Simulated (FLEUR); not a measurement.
# MnAu: a list in the functional, part 2 of 4

Two starts of MnAu are run at each set of the functional. What moves?

FLEUR MaX-R8.1; several functionals; all-electron FLAPW, Dirac cores, scalar-relativistic bands.

So far, largest spin moment in the muffin-tin sphere (μB): step 2 (rung 1 (LDA (VWN)), start ferro +, LDA LAPW, FLEUR) 3.84; step 3 (rung 1 (LDA (VWN)), start antiferro q=(1/2,1/2,1/2) +-, LDA LAPW, FLEUR) 3.89; step 4 (rung 2 (PBE), start ferro +, PBE LAPW, FLEUR) 3.96.

### Step 5. Set 2 (PBE), start antiferro q=(1/2,1/2,1/2) +-

Level of this step: PBE; all-electron FLAPW, Dirac cores, scalar-relativistic bands (FLEUR).

The k list default-1 (kpts.xml, not shown) is a Γ-centred 4×8×8 mesh.

inp.xml reads:

```
<?xml version="1.0" encoding="UTF-8" standalone="no"?>
<fleurInput fleurInputVersion="0.39">
   <comment>
      MnAu
   </comment>
   <calculationSetup>
      <cutoffs Kmax="3.6" Gmax="10.8" GmaxXC="10.8" numbands="0"/>
      <scfLoop itmax="90" minDistance="0.00002" maxIterBroyd="15" imix="Anderson" alpha="0.05" precondParam="0.0" spinf="2.0" sdNocoIR="T"/>
      <coreElectrons ctail="T" frcor="F" kcrel="1" coretail_lmax="0"/>
      <xcFunctional name="pbe" relativisticCorrections="F"/>
      <magnetism jspins="2"/>
      <soc l_soc="F" theta="0.0" phi="0.0" spav="F"/>
      <expertModes spex="0" secvar="F"/>
      <geometryOptimization l_f="F" forcealpha="1.0" forcemix="BFGS" epsdisp="0.00001" epsforce="0.00001"/>
      <ldaU l_linMix="F" mixParam="0.05" spinf="1.0"/>
   </calculationSetup>
   <cell>
      <bzIntegration valenceElectrons="64.0" mode="hist" fermiSmearingEnergy="0.00073499">
         <kPointListSelection listName="default-1"/>
         <xi:include xmlns:xi="http://www.w3.org/2001/XInclude" href="kpts.xml"> </xi:include>
      </bzIntegration>
      <xi:include xmlns:xi="http://www.w3.org/2001/XInclude" href="sym.xml"> </xi:include>
      <bulkLattice scale="1.0">
         <bravaisMatrix>
            <row-1>   12.1235684525509502     0.0000000000000000     0.0000000000000000</row-1>
            <row-2>    6.0617842262754751     6.0617842262754751     0.0000000000000000</row-2>
            <row-3>    6.0617842262754751     0.0000000000000000     6.0617842262754751</row-3>
         </bravaisMatrix>
      </bulkLattice>
   </cell>
   <atomSpecies>
      <species name="Manganese 3.501" element="Mn" atomicNumber="25">
         <mtSphere radius="2.56" gridPoints="847" logIncrement="0.014"/>
         <atomicCutoffs lmax="10" lnonsphr="8"/>
         <electronConfig flipSpins="F">
            <coreConfig>(1s1/2) (2s1/2) (2p1/2) (2p3/2)</coreConfig>
            <valenceConfig>(3s1/2) (3p1/2) (3p3/2) (4s1/2) (3d3/2) (3d5/2)</valenceConfig>
            <stateOccupation state="(3d3/2)" spinUp="1.2505" spinDown="0.7495"/>
            <stateOccupation state="(3d5/2)" spinUp="3.0" spinDown="0.0"/>
         </electronConfig>
         <energyParameters s="4" p="4" d="3" f="4"/>
         <lo type="SCLO" l="0" n="3" eDeriv="0"/>
         <lo type="SCLO" l="1" n="3" eDeriv="0"/>
      </species>
      <species name="Manganese -3.501" element="Mn" atomicNumber="25">
         <mtSphere radius="2.56" gridPoints="847" logIncrement="0.014"/>
         <atomicCutoffs lmax="10" lnonsphr="8"/>
         <electronConfig flipSpins="F">
            <coreConfig>(1s1/2) (2s1/2) (2p1/2) (2p3/2)</coreConfig>
            <valenceConfig>(3s1/2) (3p1/2) (3p3/2) (4s1/2) (3d3/2) (3d5/2)</valenceConfig>
            <stateOccupation state="(3d3/2)" spinUp="0.7495" spinDown="1.2505"/>
            <stateOccupation state="(3d5/2)" spinUp="0.0" spinDown="3.0"/>
         </electronConfig>
         <energyParameters s="4" p="4" d="3" f="4"/>
         <lo type="SCLO" l="0" n="3" eDeriv="0"/>
         <lo type="SCLO" l="1" n="3" eDeriv="0"/>
      </species>
      <species name="Gold (Au)" element="Au" atomicNumber="79">
         <mtSphere radius="2.56" gridPoints="847" logIncrement="0.016"/>
         <atomicCutoffs lmax="10" lnonsphr="8"/>
         <electronConfig flipSpins="F">
            <coreConfig>(1s1/2) (2s1/2) (2p1/2) (2p3/2) (3s1/2) (3p1/2) (3p3/2) (4s1/2) (3d3/2) (3d5/2) (4p1/2) (4p3/2) (5s1/2) (4d3/2) (4d5/2) (4f5/2) (4f7/2)</coreConfig>
            <valenceConfig>(5p1/2) (5p3/2) (6s1/2) (5d3/2) (5d5/2)</valenceConfig>
            <stateOccupation state="(6s1/2)" spinUp="0.500000" spinDown="0.500000"/>
         </electronConfig>
         <energyParameters s="6" p="6" d="5" f="5"/>
         <lo type="SCLO" l="1" n="5" eDeriv="0"/>
      </species>
   </atomSpecies>
   <atomGroups>
      <atomGroup species="Manganese 3.501">
         <relPos label="                   1">1.000/2.000 1.000/2.000 1.000/2.000</relPos>
         <force calculate="T" relaxXYZ="TTT"/>
      </atomGroup>
      <atomGroup species="Manganese -3.501">
         <relPos label="                   2">.0000000000 1.000/2.000 1.000/2.000</relPos>
         <force calculate="T" relaxXYZ="TTT"/>
      </atomGroup>
      <atomGroup species="Gold (Au)">
         <relPos label="                   3">-1.000/4.000 .0000000000 .0000000000</relPos>
         <relPos label="                   4">1.000/4.000 .0000000000 .0000000000</relPos>
         <force calculate="T" relaxXYZ="TTT"/>
      </atomGroup>
   </atomGroups>
   <output dos="F" band="F" slice="F">
      <bandDOS minEnergy="-.5*Htr" maxEnergy="0.5*Htr" sigma="0.015" storeEVData="T"/>
      <plotting iplot="0" polar="F">
         <plot TwoD="T" vec1="  1.0  0.0  0.0" vec2="  0.0  1.0  0.0" vec3="  0.0  0.0  1.0" zero="  0.0  0.0  0.0" file="plot"/>
      </plotting>
      <moessbauerParams electricFieldGradient="F" isomerShift="F" coreHyperfine="F" valenceHyperfine="F"/>
   </output>
</fleurInput>
```

crystal.txt reads:

```
MnAu
&input film=F cartesian=F /
6.41551614000  0.00000000000  0.00000000000
3.20775807000  3.20775807000  0.00000000000
3.20775807000  0.00000000000  3.20775807000
1.8897261246
1.0 1.0 1.0

4
25 0.75000000000  0.50000000000  0.50000000000 : 3.501
25 0.25000000000  0.50000000000  0.50000000000 : -3.501
79 0.00000000000  0.00000000000  0.00000000000
79 0.50000000000  0.00000000000  0.00000000000

&kpt div1=4 div2=8 div3=8 gamma=T /
```

Launch:

```console
$ OMP_NUM_THREADS=1 inpgen -f crystal.txt > inpgen.log  # inp.xml is then edited as shown
$ OMP_NUM_THREADS=1 mpirun -n 4 fleur_MPI > fleur.log
```

The program printed:

```text
[banner, memory and clock lines left out]
Welcome to FLEUR        (www.flapw.de)
      MaX-Release 8.1          (www.max-centre.eu)

 ========== k-point set info ==========
 Selected k-point list: default-1
 k-point list type: mesh
 0 x 0 x 0
 Number of k points: 40

 [... set-up left out ...]
 Iteration:     1   Distance:      23.90298132 me/bohr^3
 [... lines of the core solver left out ...]
 Iteration:     2   Distance:      15.83011070 me/bohr^3
 [... lines of the core solver left out ...]
 Iteration:     3   Distance:       9.17854576 me/bohr^3
[...]
<sumOfEigenvalues value="   -24774.8126624722">
               <coreElectrons value="-24733.3233089387"/>
               <valenceElectrons value="-41.4893535335"/>
            </sumOfEigenvalues>
         [... left out ...]
            <freeEnergy value="-40413.1666454690"/>
            <extrapolationTo0K value="-40413.1665241495"/>
         </totalEnergy>
         <densityConvergence units="me/bohr^3">
            <chargeDensity spin="1" distance="0.0000023461"/>
            <chargeDensity spin="2" distance="0.0000023455"/>
            <overallChargeDensity distance="0.0000016655"/>
            <spinDensity distance="0.0000043860"/>
         </densityConvergence>
      </iteration>
```

The job ended after 53 s (4 MPI ranks of Arm Neoverse V2, shared host; peak memory 0.33 GiB).

Read from the output:

```yaml
free_energy: -1099698.2870 eV
program_s_band_gap_on_this_mesh_in_a_metal_only_a_level_spacing: 0 eV
magnetization: 0 μB
final_state: antiferromagnetic
largest_moment: 4.003 μB
```

This start lies -90.2 meV a seeded atom from the first, a change of +0.1 meV since set 1; its largest moment is 4.00 μB.

### Step 6. Set 3 (PBEsol), start ferro +

The k list default-1 (kpts.xml, not shown) is a Γ-centred 8×8×8 mesh.

Changes to inp.xml since step 5:

```diff
@@ -9,3 +9,3 @@
       <coreElectrons ctail="T" frcor="F" kcrel="1" coretail_lmax="0"/>
-      <xcFunctional name="pbe" relativisticCorrections="F"/>
+      <xcFunctional name="PBEs" relativisticCorrections="F"/>
       <magnetism jspins="2"/>
@@ -17,3 +17,3 @@
    <cell>
-      <bzIntegration valenceElectrons="64.0" mode="hist" fermiSmearingEnergy="0.00073499">
+      <bzIntegration valenceElectrons="32.0" mode="hist" fermiSmearingEnergy="0.00073499">
          <kPointListSelection listName="default-1"/>
@@ -24,5 +24,5 @@
          <bravaisMatrix>
-            <row-1>   12.1235684525509502     0.0000000000000000     0.0000000000000000</row-1>
-            <row-2>    6.0617842262754751     6.0617842262754751     0.0000000000000000</row-2>
-            <row-3>    6.0617842262754751     0.0000000000000000     6.0617842262754751</row-3>
+            <row-1>    6.0617842262754751     0.0000000000000000     0.0000000000000000</row-1>
+            <row-2>    0.0000000000000000     6.0617842262754751     0.0000000000000000</row-2>
+            <row-3>    0.0000000000000000     0.0000000000000000     6.0617842262754751</row-3>
          </bravaisMatrix>
@@ -39,15 +39,2 @@
             <stateOccupation state="(3d5/2)" spinUp="3.0" spinDown="0.0"/>
-         </electronConfig>
-         <energyParameters s="4" p="4" d="3" f="4"/>
-         <lo type="SCLO" l="0" n="3" eDeriv="0"/>
-         <lo type="SCLO" l="1" n="3" eDeriv="0"/>
-      </species>
-      <species name="Manganese -3.501" element="Mn" atomicNumber="25">
-         <mtSphere radius="2.56" gridPoints="847" logIncrement="0.014"/>
-         <atomicCutoffs lmax="10" lnonsphr="8"/>
-         <electronConfig flipSpins="F">
-            <coreConfig>(1s1/2) (2s1/2) (2p1/2) (2p3/2)</coreConfig>
-            <valenceConfig>(3s1/2) (3p1/2) (3p3/2) (4s1/2) (3d3/2) (3d5/2)</valenceConfig>
-            <stateOccupation state="(3d3/2)" spinUp="0.7495" spinDown="1.2505"/>
-            <stateOccupation state="(3d5/2)" spinUp="0.0" spinDown="3.0"/>
          </electronConfig>
@@ -74,9 +61,4 @@
       </atomGroup>
-      <atomGroup species="Manganese -3.501">
-         <relPos label="                   2">.0000000000 1.000/2.000 1.000/2.000</relPos>
-         <force calculate="T" relaxXYZ="TTT"/>
-      </atomGroup>
       <atomGroup species="Gold (Au)">
-         <relPos label="                   3">-1.000/4.000 .0000000000 .0000000000</relPos>
-         <relPos label="                   4">1.000/4.000 .0000000000 .0000000000</relPos>
+         <relPos label="                   2">.0000000000 .0000000000 .0000000000</relPos>
          <force calculate="T" relaxXYZ="TTT"/>
```

crystal.txt reads:

```
MnAu
&input film=F cartesian=F /
3.20775807000  0.00000000000  0.00000000000
0.00000000000  3.20775807000  0.00000000000
0.00000000000  0.00000000000  3.20775807000
1.8897261246
1.0 1.0 1.0

2
25 0.50000000000  0.50000000000  0.50000000000 : 3.501
79 0.00000000000  0.00000000000  0.00000000000

&kpt div1=8 div2=8 div3=8 gamma=T /
```

The program printed:

```text
[banner, memory and clock lines left out]
Welcome to FLEUR        (www.flapw.de)
      MaX-Release 8.1          (www.max-centre.eu)

 ========== k-point set info ==========
 Selected k-point list: default-1
 k-point list type: mesh
 0 x 0 x 0
 Number of k points: 36

 [... set-up left out ...]
 Iteration:     1   Distance:      24.19107154 me/bohr^3
 [... lines of the core solver left out ...]
 Iteration:     2   Distance:      15.86369734 me/bohr^3
 [... lines of the core solver left out ...]
[... rest left out ...]

--- out.xml (last complete iteration) ---
[...]
<sumOfEigenvalues value="   -12383.8011644052">
               <coreElectrons value="-12362.9779434665"/>
               <valenceElectrons value="-20.8232209387"/>
            </sumOfEigenvalues>
         [... left out ...]
            <freeEnergy value="-20200.2079959998"/>
            <extrapolationTo0K value="-20200.2079517118"/>
         </totalEnergy>
         <densityConvergence units="me/bohr^3">
            <chargeDensity spin="1" distance="0.0000107333"/>
            <chargeDensity spin="2" distance="0.0000096323"/>
            <overallChargeDensity distance="0.0000149994"/>
            <spinDensity distance="0.0000138199"/>
         </densityConvergence>
      </iteration>
```

Elapsed: 15 s, on 4 MPI ranks; peak memory 0.23 GiB; 61 s of CPU time.

Numbers from this step:

* free energy: -549675.6620 eV
* program's band gap on this mesh (in a metal only a level spacing): 0.01114 eV
* magnetization: 4.067 μB
* final state: ferromagnetic
* largest moment: 3.953 μB

The largest moment moves by -0.01 μB from set 2, at 1.0 times its CPU time.

### Step 7. Set 3 (PBEsol), start antiferro q=(1/2,1/2,1/2) +-

The k list default-1 (kpts.xml, not shown) is a Γ-centred 4×8×8 mesh.

Changes to inp.xml since step 6:

```diff
@@ -17,3 +17,3 @@
    <cell>
-      <bzIntegration valenceElectrons="32.0" mode="hist" fermiSmearingEnergy="0.00073499">
+      <bzIntegration valenceElectrons="64.0" mode="hist" fermiSmearingEnergy="0.00073499">
          <kPointListSelection listName="default-1"/>
@@ -24,5 +24,5 @@
          <bravaisMatrix>
-            <row-1>    6.0617842262754751     0.0000000000000000     0.0000000000000000</row-1>
-            <row-2>    0.0000000000000000     6.0617842262754751     0.0000000000000000</row-2>
-            <row-3>    0.0000000000000000     0.0000000000000000     6.0617842262754751</row-3>
+            <row-1>   12.1235684525509502     0.0000000000000000     0.0000000000000000</row-1>
+            <row-2>    6.0617842262754751     6.0617842262754751     0.0000000000000000</row-2>
+            <row-3>    6.0617842262754751     0.0000000000000000     6.0617842262754751</row-3>
          </bravaisMatrix>
@@ -39,2 +39,15 @@
             <stateOccupation state="(3d5/2)" spinUp="3.0" spinDown="0.0"/>
+         </electronConfig>
+         <energyParameters s="4" p="4" d="3" f="4"/>
+         <lo type="SCLO" l="0" n="3" eDeriv="0"/>
+         <lo type="SCLO" l="1" n="3" eDeriv="0"/>
+      </species>
+      <species name="Manganese -3.501" element="Mn" atomicNumber="25">
+         <mtSphere radius="2.56" gridPoints="847" logIncrement="0.014"/>
+         <atomicCutoffs lmax="10" lnonsphr="8"/>
+         <electronConfig flipSpins="F">
+            <coreConfig>(1s1/2) (2s1/2) (2p1/2) (2p3/2)</coreConfig>
+            <valenceConfig>(3s1/2) (3p1/2) (3p3/2) (4s1/2) (3d3/2) (3d5/2)</valenceConfig>
+            <stateOccupation state="(3d3/2)" spinUp="0.7495" spinDown="1.2505"/>
+            <stateOccupation state="(3d5/2)" spinUp="0.0" spinDown="3.0"/>
          </electronConfig>
@@ -61,4 +74,9 @@
       </atomGroup>
+      <atomGroup species="Manganese -3.501">
+         <relPos label="                   2">.0000000000 1.000/2.000 1.000/2.000</relPos>
+         <force calculate="T" relaxXYZ="TTT"/>
+      </atomGroup>
       <atomGroup species="Gold (Au)">
-         <relPos label="                   2">.0000000000 .0000000000 .0000000000</relPos>
+         <relPos label="                   3">-1.000/4.000 .0000000000 .0000000000</relPos>
+         <relPos label="                   4">1.000/4.000 .0000000000 .0000000000</relPos>
          <force calculate="T" relaxXYZ="TTT"/>
```

crystal.txt reads:

```
MnAu
&input film=F cartesian=F /
6.41551614000  0.00000000000  0.00000000000
3.20775807000  3.20775807000  0.00000000000
3.20775807000  0.00000000000  3.20775807000
1.8897261246
1.0 1.0 1.0

4
25 0.75000000000  0.50000000000  0.50000000000 : 3.501
25 0.25000000000  0.50000000000  0.50000000000 : -3.501
79 0.00000000000  0.00000000000  0.00000000000
79 0.50000000000  0.00000000000  0.00000000000

&kpt div1=4 div2=8 div3=8 gamma=T /
```

The program printed:

```text
[banner, memory and clock lines left out]
Welcome to FLEUR        (www.flapw.de)
      MaX-Release 8.1          (www.max-centre.eu)

 ========== k-point set info ==========
 Selected k-point list: default-1
 k-point list type: mesh
 0 x 0 x 0
 Number of k points: 40

 [... set-up left out ...]
 Iteration:     1   Distance:      24.12688432 me/bohr^3
 [... lines of the core solver left out ...]
 Iteration:     2   Distance:      16.08902505 me/bohr^3
 [... lines of the core solver left out ...]
 Iteration:     3   Distance:       9.38706403 me/bohr^3
[...]
<sumOfEigenvalues value="   -24767.9167338490">
               <coreElectrons value="-24726.1682865659"/>
               <valenceElectrons value="-41.7484472832"/>
            </sumOfEigenvalues>
         [... left out ...]
            <freeEnergy value="-40400.4228498466"/>
            <extrapolationTo0K value="-40400.4227267146"/>
         </totalEnergy>
         <densityConvergence units="me/bohr^3">
            <chargeDensity spin="1" distance="0.0000114469"/>
            <chargeDensity spin="2" distance="0.0000086651"/>
            <overallChargeDensity distance="0.0000067190"/>
            <spinDensity distance="0.0000191595"/>
         </densityConvergence>
      </iteration>
```

Wall time 49 s (4 MPI ranks); peak memory 0.33 GiB.

Read from the output:

```yaml
free_energy: -1099351.5107 eV
program_s_band_gap_on_this_mesh_in_a_metal_only_a_level_spacing: 1.39e-7 eV
magnetization: 0 μB
final_state: antiferromagnetic
largest_moment: 3.989 μB
```

This start lies -93.3 meV a seeded atom from the first, a change of -3.1 meV since set 2; its largest moment is 3.99 μB.

### Step 8. Set 4 (revPBE), start ferro +

The k list default-1 (kpts.xml, not shown) is a Γ-centred 8×8×8 mesh.

Changes to inp.xml since step 7:

```diff
@@ -9,3 +9,3 @@
       <coreElectrons ctail="T" frcor="F" kcrel="1" coretail_lmax="0"/>
-      <xcFunctional name="PBEs" relativisticCorrections="F"/>
+      <xcFunctional name="rpbe" relativisticCorrections="F"/>
       <magnetism jspins="2"/>
@@ -17,3 +17,3 @@
    <cell>
-      <bzIntegration valenceElectrons="64.0" mode="hist" fermiSmearingEnergy="0.00073499">
+      <bzIntegration valenceElectrons="32.0" mode="hist" fermiSmearingEnergy="0.00073499">
          <kPointListSelection listName="default-1"/>
@@ -24,5 +24,5 @@
          <bravaisMatrix>
-            <row-1>   12.1235684525509502     0.0000000000000000     0.0000000000000000</row-1>
-            <row-2>    6.0617842262754751     6.0617842262754751     0.0000000000000000</row-2>
-            <row-3>    6.0617842262754751     0.0000000000000000     6.0617842262754751</row-3>
+            <row-1>    6.0617842262754751     0.0000000000000000     0.0000000000000000</row-1>
+            <row-2>    0.0000000000000000     6.0617842262754751     0.0000000000000000</row-2>
+            <row-3>    0.0000000000000000     0.0000000000000000     6.0617842262754751</row-3>
          </bravaisMatrix>
@@ -39,15 +39,2 @@
             <stateOccupation state="(3d5/2)" spinUp="3.0" spinDown="0.0"/>
-         </electronConfig>
-         <energyParameters s="4" p="4" d="3" f="4"/>
-         <lo type="SCLO" l="0" n="3" eDeriv="0"/>
-         <lo type="SCLO" l="1" n="3" eDeriv="0"/>
-      </species>
-      <species name="Manganese -3.501" element="Mn" atomicNumber="25">
-         <mtSphere radius="2.56" gridPoints="847" logIncrement="0.014"/>
-         <atomicCutoffs lmax="10" lnonsphr="8"/>
-         <electronConfig flipSpins="F">
-            <coreConfig>(1s1/2) (2s1/2) (2p1/2) (2p3/2)</coreConfig>
-            <valenceConfig>(3s1/2) (3p1/2) (3p3/2) (4s1/2) (3d3/2) (3d5/2)</valenceConfig>
-            <stateOccupation state="(3d3/2)" spinUp="0.7495" spinDown="1.2505"/>
-            <stateOccupation state="(3d5/2)" spinUp="0.0" spinDown="3.0"/>
          </electronConfig>
@@ -74,9 +61,4 @@
       </atomGroup>
-      <atomGroup species="Manganese -3.501">
-         <relPos label="                   2">.0000000000 1.000/2.000 1.000/2.000</relPos>
-         <force calculate="T" relaxXYZ="TTT"/>
-      </atomGroup>
       <atomGroup species="Gold (Au)">
-         <relPos label="                   3">-1.000/4.000 .0000000000 .0000000000</relPos>
-         <relPos label="                   4">1.000/4.000 .0000000000 .0000000000</relPos>
+         <relPos label="                   2">.0000000000 .0000000000 .0000000000</relPos>
          <force calculate="T" relaxXYZ="TTT"/>
```

crystal.txt reads:

```
MnAu
&input film=F cartesian=F /
3.20775807000  0.00000000000  0.00000000000
0.00000000000  3.20775807000  0.00000000000
0.00000000000  0.00000000000  3.20775807000
1.8897261246
1.0 1.0 1.0

2
25 0.50000000000  0.50000000000  0.50000000000 : 3.501
79 0.00000000000  0.00000000000  0.00000000000

&kpt div1=8 div2=8 div3=8 gamma=T /
```

The program printed:

```text
[banner, memory and clock lines left out]
Welcome to FLEUR        (www.flapw.de)
      MaX-Release 8.1          (www.max-centre.eu)

 ========== k-point set info ==========
 Selected k-point list: default-1
 k-point list type: mesh
 0 x 0 x 0
 Number of k points: 36

 [... set-up left out ...]
 Iteration:     1   Distance:      23.74404949 me/bohr^3
 [... lines of the core solver left out ...]
 Iteration:     2   Distance:      15.63805061 me/bohr^3
 [... lines of the core solver left out ...]
[... rest left out ...]

--- out.xml (last complete iteration) ---
[...]
<sumOfEigenvalues value="   -12387.0912238717">
               <coreElectrons value="-12366.4686216621"/>
               <valenceElectrons value="-20.6226022096"/>
            </sumOfEigenvalues>
         [... left out ...]
            <freeEnergy value="-20207.0785469036"/>
            <extrapolationTo0K value="-20207.0785093646"/>
         </totalEnergy>
         <densityConvergence units="me/bohr^3">
            <chargeDensity spin="1" distance="0.0000080326"/>
            <chargeDensity spin="2" distance="0.0000055225"/>
            <overallChargeDensity distance="0.0000068001"/>
            <spinDensity distance="0.0000119917"/>
         </densityConvergence>
      </iteration>
```

Wall time 15 s (4 MPI ranks); peak memory 0.23 GiB; 59 s of CPU time.

This step gave:

```yaml
free_energy: -549862.6192 eV
program_s_band_gap_on_this_mesh_in_a_metal_only_a_level_spacing: 0.008662 eV
magnetization: 4.103 μB
final_state: ferromagnetic
largest_moment: 4.001 μB
```

The largest moment moves by +0.05 μB from set 3, at 0.96 times its CPU time.

(Continued in part 3 of 4.)

[Logs and program files are shortened in this print: banners, set-up blocks, solver, clock and traceback lines can be left out without a mark of their own.]

[Logs are printed without paths, hosts, clocks, repeated set-up lines and the standing remarks that a program may print on its own settings, such as how far it seeks lower states.]

[Hosts, paths, dates, database ids (printed as entryN), source tags and the programs' standing remarks are cut or masked in the printed files.]

[Where a cell is said to come from a database of computed structures, the database is the Materials Project.]
